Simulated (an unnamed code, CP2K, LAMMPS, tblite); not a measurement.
# CP2K runs on K+ BF4- in ethyl methyl carbonate at 400 K (186 atoms)

How do the settings of CP2K change the result for K+ BF4- in ethyl methyl carbonate at 400 K (186 atoms)? A plane-wave run serves as the yardstick.

Method: the method is named at each step, in CP2K 2026.2.

**1. The structure**

The cell holds 186 atoms: 48 C, 36 O, 96 H, 1 B, 4 F and 1 K. Cell: a = 12.919 Å, b = 12.919 Å, c = 12.919 Å, α = 90.0°, β = 90.0°, γ = 90.0°. 12 ethyl methyl carbonate, 1 K+, 1 BF4- placed at random, at 1.06 g/cm³; overlaps pushed apart, then 10 ps at 550 K with stiff harmonic cages for PF6 and BF4 with UFF radii; Joung-Cheatham ions (J. Phys. Chem. B 112, 9020 (2008)); MMFF94 bonds, angles, torsions, charges and radii (Halgren, J. Comput. Chem. 17, 490 (1996)) in harmonic and 12-6 forms; charges of ions scaled by 0.8. Snapshot after 30 ps at 400 K and fixed volume.

The yardstick, on the same geometry:

| Property | Result |
| --- | --- |
| method | Kohn-Sham DFT, PBE, PAW, plane waves (unnamed code); cutoff 420 eV, Γ point, fermi-dirac smearing of 0.05 eV; PAW set soft_2 |
| r.m.s. force component | 0.9912 eV/Å |
| longest force | 4.234 eV/Å |
| pressure | 0.677 GPa |
| gap (highest filled to lowest empty level) | 5.003 eV |
| SCF cycles | 11 |
| time | 44 s on 4 threads of Arm Neoverse V1, shared host |
| CPU time | 2.8 min |

**2. PBE, DZVP-MOLOPT-SR, 600/50 Ry, diagonalisation**

Method: Kohn-Sham DFT, PBE, GTH-PBE pseudopotentials, Gaussian and plane waves, DZVP-MOLOPT-SR-GTH, diagonalisation.

Contents of input.inp:

```
&GLOBAL
  PROJECT cell
  RUN_TYPE ENERGY_FORCE
  PRINT_LEVEL LOW
&END GLOBAL
&FORCE_EVAL
  METHOD QS
  STRESS_TENSOR ANALYTICAL
  &DFT
    BASIS_SET_FILE_NAME BASIS_MOLOPT
    POTENTIAL_FILE_NAME GTH_POTENTIALS
    &MGRID
      CUTOFF 600
      REL_CUTOFF 50
      NGRIDS 5
    &END MGRID
    &QS
      EPS_DEFAULT 1.0E-12
    &END QS
    &SCF
      SCF_GUESS ATOMIC
      EPS_SCF 1.0E-06
      MAX_SCF 200
      ADDED_MOS 23
      &DIAGONALIZATION
        ALGORITHM STANDARD
      &END DIAGONALIZATION
      &SMEAR ON
        METHOD FERMI_DIRAC
        ELECTRONIC_TEMPERATURE [K] 580
      &END SMEAR
      &MIXING
        METHOD BROYDEN_MIXING
        ALPHA 0.3
        NBROYDEN 8
      &END MIXING
      &PRINT
        &RESTART OFF
        &END RESTART
      &END PRINT
    &END SCF
    &XC
      &XC_FUNCTIONAL PBE
      &END XC_FUNCTIONAL
    &END XC
    &PRINT
      &MULLIKEN ON
      &END MULLIKEN
      &HIRSHFELD ON
        SHAPE_FUNCTION DENSITY
      &END HIRSHFELD
      &MO ON
        EIGENVALUES T
        OCCUPATION_NUMBERS T
        MO_INDEX_RANGE 261 284
        &EACH
          QS_SCF 0
        &END EACH
        ADD_LAST NUMERIC
      &END MO
    &END PRINT
  &END DFT
  &SUBSYS
    &CELL
      A 12.91920 0.00000 0.00000
      B 0.00000 12.91920 0.00000
      C 0.00000 0.00000 12.91920
    &END CELL
    &COORD
      C 4.14254 4.71809 11.79717
      C 4.39421 6.04438 12.55695
      O 3.01470 6.52717 12.67115
      C 2.53733 7.27739 11.60454
      O 3.12968 7.50515 10.54995
      O 1.30471 7.75578 11.90763
      C 0.70461 8.36376 10.72513
      H 3.96064 4.99896 10.70730
      H 5.15734 4.11128 11.72185
      H 3.32514 4.17561 12.28047
      H 4.77933 5.65422 0.53821
      H 4.98681 6.89872 12.06033
      H 0.01021 9.08904 11.12007
      H 0.06150 7.75217 10.05734
      H 1.46323 8.95714 10.22283
      C 3.74618 3.44400 3.10720
      C 2.75476 4.45984 3.56299
      O 1.40535 3.99410 3.58973
      C 1.10395 2.97930 4.40454
      O 1.78685 2.68681 5.36573
      O 12.91520 2.36124 3.93893
      C 12.48189 1.25807 4.67572
      H 3.46687 2.50620 3.58456
      H 3.78597 3.43173 2.06836
      H 4.73398 3.78029 3.46312
      H 3.09195 4.66952 4.60789
      H 2.85876 5.31883 2.90437
      H 11.46140 1.45586 4.88255
      H 0.16575 0.94711 5.54931
      H 12.58666 0.39391 4.00534
      C 12.15128 3.43134 12.79853
      C 12.43796 2.10350 12.15826
      O 11.25417 1.33701 12.13953
      C 11.39667 0.25813 11.30727
      O 12.42013 12.71211 10.81686
      O 10.23898 12.51044 11.29487
      C 10.23472 11.29862 10.54762
      H 11.73903 3.26145 0.90602
      H 0.08191 4.06851 12.80176
      H 11.29797 3.90224 12.43111
      H 12.87049 2.31641 11.14720
      H 0.33073 1.54333 12.68976
      H 11.03481 10.70394 10.95522
      H 10.16431 11.57806 9.47727
      H 9.38321 10.69761 10.88533
      C 8.92174 10.57398 2.28076
      C 9.35738 12.01731 1.87806
      O 10.74800 12.33344 2.13386
      C 11.66888 11.57173 1.47201
      O 11.44538 10.73611 0.60010
      O 12.83574 11.88747 1.98051
      C 0.97682 11.35882 1.16079
      H 7.83614 10.24945 2.18800
      H 9.44652 9.85968 1.71993
      H 9.32366 10.35448 3.30680
      H 9.11592 12.20864 0.76727
[... 126 atom lines left out ...]
      F 4.31566 11.93915 7.40658
      F 4.65350 10.50589 9.23813
      F 6.56114 11.31011 8.09220
      K 4.56681 1.55521 6.94782
    &END COORD
    &KIND C
      BASIS_SET DZVP-MOLOPT-SR-GTH-q4
      POTENTIAL GTH-PBE-q4
    &END KIND
    &KIND O
      BASIS_SET DZVP-MOLOPT-SR-GTH-q6
      POTENTIAL GTH-PBE-q6
    &END KIND
    &KIND H
      BASIS_SET DZVP-MOLOPT-SR-GTH-q1
      POTENTIAL GTH-PBE-q1
    &END KIND
    &KIND B
      BASIS_SET DZVP-MOLOPT-SR-GTH-q3
      POTENTIAL GTH-PBE-q3
    &END KIND
    &KIND F
      BASIS_SET DZVP-MOLOPT-SR-GTH-q7
      POTENTIAL GTH-PBE-q7
    &END KIND
    &KIND K
      BASIS_SET DZVP-MOLOPT-SR-GTH-q9
      POTENTIAL GTH-PBE-q9
    &END KIND
  &END SUBSYS
  &PRINT
    &FORCES ON
    &END FORCES
    &STRESS_TENSOR ON
    &END STRESS_TENSOR
  &END PRINT
&END FORCE_EVAL
```

Command:

```bash
> OMP_NUM_THREADS=2 cp2k.psmp -i input.inp > output.txt
```

Numbers of over 12 decimals in the logs are rounded to 6 here.

The program printed:

```text
CP2K| version string:                                       CP2K version 2026.2
 CP2K| Input file name                                                 input.inp
 GLOBAL| Basis set file name                                        BASIS_MOLOPT
 GLOBAL| Potential file name                                      GTH_POTENTIALS
 GLOBAL| Run type                                                   ENERGY_FORCE
 GLOBAL| Total number of message passing processes                             1
 GLOBAL| Number of threads for this process                                    2
 TOTAL NUMBERS AND MAXIMUM NUMBERS
  Total number of            - Atomic kinds:                                   6
                             - Atoms:                                        186
                             - Shell sets:                                   186
                             - Shells:                                       739
                             - Primitive Cartesian functions:                930
                             - Cartesian basis functions:                   1741
                             - Spherical basis functions:                   1651
  Maximum angular momentum of- Orbital basis functions:                        2
                             - Local part of the GTH pseudopotential:          2
                             - Non-local part of the GTH pseudopotential:      3
 SCF PARAMETERS         Density guess:                                    ATOMIC
                        max_scf:                                             200
                        eps_scf:                                        1.00E-06
                        added MOs                                        23    0
                        Mixing method:                            BROYDEN_MIXING
                                                charge density mixing in g-space
                        Smear method:                                FERMI_DIRAC
                        Electronic temperature [K]:                        580.0
                        Electronic temperature [a.u.]:                  1.84E-03
                        Accuracy threshold:                             1.00E-10
 Extrapolation method: initial_guess
 Number of electrons:                                                        544
 Number of occupied orbitals:                                                272
 Number of molecular orbitals:                                               295
 Number of orbital functions:                                               1651
 Number of independent orbital functions:                                   1651
 SCF WAVEFUNCTION OPTIMIZATION
  Step     Update method      Convergence         Total energy    Change
     1 NoMix/Diag. 0.30E+00     1.50084777     -1021.8166410503 -1.02E+03
     2 Broy./Diag. 0.30E+00     0.30272463      -983.5396484204  3.83E+01
     3 Broy./Diag. 0.30E+00     0.07741907     -1024.0726172187 -4.05E+01
     4 Broy./Diag. 0.30E+00     0.04104835     -1035.2889435427 -1.12E+01
[...]
20 Broy./Diag. 0.30E+00     0.00000118     -1035.1518974195 -8.90E-07
    21 Broy./Diag. 0.30E+00     0.00000090     -1035.1518483154  4.91E-05
  *** SCF run converged in    21 steps ***
  Electronic density on regular grids:       -543.9999999998        0.0000000002
  Core density on regular grids:              543.9999999997       -0.0000000003
  Total charge density on r-space grids:       -0.0000000001
  Total charge density g-space grids:          -0.0000000001
  Overlap energy of the core charge distribution:               3.97158e-05
  Self energy of the core charge distribution:              -2590.862701
  Core Hamiltonian energy:                                    765.786434
  Hartree energy:                                            1058.917236
  Exchange-correlation energy:                               -268.992858
  Electronic entropic energy:                                  -0.000000
  Fermi energy:                                                 0.043882
  Total energy:                                             -1035.151848
  Total energy (extrapolated to T->0):                      -1035.151848
 MO| EIGENVALUES AND OCCUPATION NUMBERS
 MO|
 MO|  Index      Eigenvalue [a.u.]        Eigenvalue [eV]             Occupation
 MO|    261              -0.101421              -2.759816               2.000000
 MO|    262              -0.100608              -2.737692               2.000000
 MO|    263              -0.098265              -2.673937               2.000000
[...]
MO|    283               0.139315               3.790961               0.000000
 MO|    284               0.141549               3.851745               0.000000
 MO| Sum:                                                             544.000000
 MO| E(Fermi):            0.043882 a.u.          1.194084 eV
 MO| Band gap:            0.184050 a.u.          5.008246 eV
 !-----------------------------------------------------------------------------!
                     Mulliken Population Analysis
 #  Atom  Element  Kind  Atomic population                           Net charge
       1     C        1          4.272225                             -0.272225
       2     C        1          4.014456                             -0.014456
       3     O        2          6.177473                             -0.177473
[...]
185     F        5          7.314276                             -0.314276
     186     K        6          8.364487                              0.635513
 # Total charge                            544.000000                 -0.000000
 !-----------------------------------------------------------------------------!
 !-----------------------------------------------------------------------------!
                           Hirshfeld Charges
  #Atom  Element  Kind  Ref Charge     Population                    Net charge
      1       C      1       4.000          4.131                        -0.131
      2       C      1       4.000          3.999                         0.001
      3       O      2       6.000          6.101                        -0.101
[...]
185       F      5       7.000          7.178                        -0.178
    186       K      6       9.000          8.630                         0.370
  Total Charge                                                           -0.000
 !-----------------------------------------------------------------------------!
 ENERGY| Total FORCE_EVAL ( QS ) energy [hartree]          -1035.151860
 FORCES| Atomic forces [hartree/bohr]
 FORCES|   Atom     x               y               z               |f|
 FORCES|      1  6.29474901E-02  3.83885141E-03 -4.82790320E-02   7.94228445E-02
 FORCES|      2 -1.74576468E-02  4.20002509E-04 -5.85710427E-02   6.11188422E-02
 FORCES|      3 -1.89552678E-02  2.85020304E-02  3.78282467E-03   3.44380267E-02
[...]
FORCES|    185 -1.87564588E-02  3.12828609E-03 -5.94059783E-03   1.99218880E-02
 FORCES|    186 -5.62993020E-03 -1.07909933E-05 -1.32598924E-03   5.78398461E-03
 FORCES| Sum    -7.57396472E-03 -7.12387234E-03 -1.27414810E-02
 FORCES| Total atomic force                                       1.64456631E-02
 STRESS| Analytical stress tensor [bar]
 STRESS|                        x                   y                   z
 STRESS|      x        1.41923504416E+04   6.85816149453E+02  -5.76494312772E+02
 STRESS|      y        6.85816149453E+02   1.60268130996E+04   9.03039156573E+03
 STRESS|      z       -5.76494312772E+02   9.03039156573E+03   9.40690745528E+03
 STRESS| 1/3 Trace                                             1.32086903322E+04
```

Banners, paths, timers and routine set-up lines are dropped from the logs unmarked, and long logs keep their key lines alone; longer cuts are marked.

Compared with the plane-wave run:

```yaml
r_m_s_force_component: 1.024 eV/Å
r_m_s_difference_of_force_components: 124.1 meV/Å
longest_difference_of_force_vectors: 532.2 meV/Å
force_difference_over_r_m_s_force: 12.52 %
slope_of_forces_against_the_reference_s: 1.026
correlation_of_force_components: 0.9929
spacing_of_highest_filled_and_lowest_empty_level: 5.008 eV
gap_difference: 0.0049 eV
pressure: 1.321 GPa
pressure_difference: 0.6439 GPa
```

Length of the force difference by element (eV/Å):

```tsv
element	atoms	mean	most
B	1	0.19	0.19
C	48	0.21	0.39
F	4	0.47	0.51
H	96	0.051	0.13
K	1	0.027	0.027
O	36	0.35	0.53
```

Levels nearest the highest filled one (eV from it): -0.50, -0.48, -0.42, -0.35, -0.33, -0.30, -0.22, -0.18, -0.17, -0.15, -0.08, 0.00, 5.01, 5.28, 5.42, 5.45, 5.55, 5.65, 5.75, 5.81, 5.89, 5.91, 6.05, 6.11.

A closer look about B181, the only B atom: 11 atoms, nearest first, numbered in the order of the input, with positions taken from that point.

```tsv
atom	x	y	z	distance (Å)	bonds	Hirshfeld charge (e)	Fx	Fy	Fz (eV/Å)
B181	0.00	0.00	0.00	0.00	4	0.24	-0.56	-0.30	1.58
F183	-0.88	0.38	-1.03	1.41	2	-0.20	-0.32	-1.29	-2.39
F182	-0.22	1.14	0.80	1.41	2	-0.17	1.46	1.83	1.14
F184	-0.54	-1.05	0.80	1.43	1	-0.20	0.14	-0.59	-1.04
F185	1.37	-0.25	-0.35	1.43	1	-0.18	-0.96	0.16	-0.31
H86	-2.30	1.83	0.19	2.94	1	0.02	-0.78	0.00	-0.58
H133	1.19	-0.40	-2.80	3.07	1	0.05	0.17	0.77	-0.38
H99	0.05	0.23	3.19	3.20	1	0.04	-0.96	-1.43	-1.28
H163	1.88	-2.64	0.67	3.31	1	0.03	0.45	0.00	-0.27
K186	-0.63	2.92	-1.49	3.33	5	0.37	-0.29	0.00	-0.07
H165	0.45	-3.05	1.48	3.41	1	0.03	0.09	-0.27	0.34
```

Forces lie 13 % from the reference's.

The forces add up to 0.85 eV/Å instead of zero, usually a sign of too coarse a grid.

**3. GFN1-xTB, diagonalisation**

Method: GFN1-xTB tight binding (the program's own implementation), diagonalisation.

Contents of input.inp:

```
&GLOBAL
  PROJECT cell
  RUN_TYPE ENERGY_FORCE
  PRINT_LEVEL LOW
&END GLOBAL
&FORCE_EVAL
  METHOD QS
  STRESS_TENSOR ANALYTICAL
  &DFT
    &QS
      METHOD XTB
      &XTB
        GFN_TYPE 1
        DO_EWALD T
        CHECK_ATOMIC_CHARGES F
      &END XTB
    &END QS
    &SCF
      SCF_GUESS ATOMIC
      EPS_SCF 1.0E-06
      MAX_SCF 200
      ADDED_MOS 23
      &DIAGONALIZATION
        ALGORITHM STANDARD
      &END DIAGONALIZATION
      &SMEAR ON
        METHOD FERMI_DIRAC
        ELECTRONIC_TEMPERATURE [K] 580
      &END SMEAR
      &MIXING
        METHOD BROYDEN_MIXING
        ALPHA 0.3
        NBROYDEN 8
      &END MIXING
      &PRINT
        &RESTART OFF
        &END RESTART
      &END PRINT
    &END SCF
    &PRINT
      &MULLIKEN ON
      &END MULLIKEN
    &END PRINT
  &END DFT
  &SUBSYS
    &CELL
      A 12.91920 0.00000 0.00000
      B 0.00000 12.91920 0.00000
      C 0.00000 0.00000 12.91920
    &END CELL
    &COORD
[... 186 atom lines left out: the same atoms as in the first run ...]
    &END COORD
  &END SUBSYS
  &PRINT
    &FORCES ON
    &END FORCES
    &STRESS_TENSOR ON
    &END STRESS_TENSOR
  &END PRINT
&END FORCE_EVAL
```

The program printed:

```text
CP2K| version string:                                       CP2K version 2026.2
 CP2K| Input file name                                                 input.inp
 GLOBAL| Basis set file name                                           BASIS_SET
 GLOBAL| Potential file name                                           POTENTIAL
[... lines left out ...]
                        Smear method:                                FERMI_DIRAC
[... lines left out ...]
 Number of electrons:                                                        536
[... lines left out ...]
  Step     Update method    Convergence         Total energy    Change
[... lines left out ...]
  *** SCF run converged in    47 steps ***
[... lines left out ...]
  Fermi energy:                                                -0.338191
  Total energy:                                              -345.372686
  Total energy (extrapolated to T->0):                       -345.372686
[... lines left out ...]
 ENERGY| Total FORCE_EVAL ( QS ) energy [hartree]           -345.372684
[... lines left out ...]
 FORCES|      1  5.83439690E-02  2.17716155E-03 -4.81915132E-02   7.57045619E-02
 FORCES|      2 -2.63645923E-02  1.47206118E-03 -4.65054053E-02   5.34790745E-02
 FORCES|      3 -6.57531617E-04  3.35692885E-02 -1.77924099E-02   3.79986753E-02
[...]
FORCES|    185 -2.65490809E-02  6.06391622E-03  1.76356280E-03   2.72898320E-02
 FORCES|    186 -3.91972084E-04 -7.10305559E-04  6.24909900E-03   6.30154064E-03
 FORCES| Sum     4.32992401E-15 -1.82669635E-14  8.11156697E-15
 FORCES| Total atomic force                                       2.04506165E-14
 STRESS| Analytical stress tensor [bar]
 STRESS|                        x                   y                   z
 STRESS|      x       -2.54446723412E+04   4.64756142125E+02  -3.38575516844E+03
 STRESS|      y        4.64756142125E+02  -1.34689202242E+04   6.38803072265E+03
 STRESS|      z       -3.38575516844E+03   6.38803072265E+03  -2.31432686547E+04
 STRESS| 1/3 Trace                                            -2.06856204067E+04
```

Against the reference:

```yaml
r_m_s_force_component: 1.033 eV/Å
r_m_s_difference_of_force_components: 344.3 meV/Å
longest_difference_of_force_vectors: 1476 meV/Å
force_difference_over_r_m_s_force: 34.73 %
slope_of_forces_against_the_reference_s: 0.9826
correlation_of_force_components: 0.943
pressure: -2.069 GPa
pressure_difference: -2.746 GPa
```

Against the first run (13 %), the force difference from the reference is 35 % (47 SCF steps against 21); the model has changed, so this is no error of the program alone.

[end of part 1 of 2]

[Also dropped from logs without a mark: logging warnings of Python, and SIESTA's first energy breakdown and zero terms.]

[Logs are printed without paths, hosts, clocks, repeated set-up lines and the standing remarks that a program may print on its own settings, such as how far it seeks lower states.]

[Hosts, paths, dates, database ids (printed as entryN), source tags and the programs' standing remarks are cut or masked in the printed files.]

[The MMFF94 radii named for the starting cell were scaled by 0.96; in molecules described by MMFF94, hydrogen bound to N, O or S took a small fixed 12-6 site in their place.]
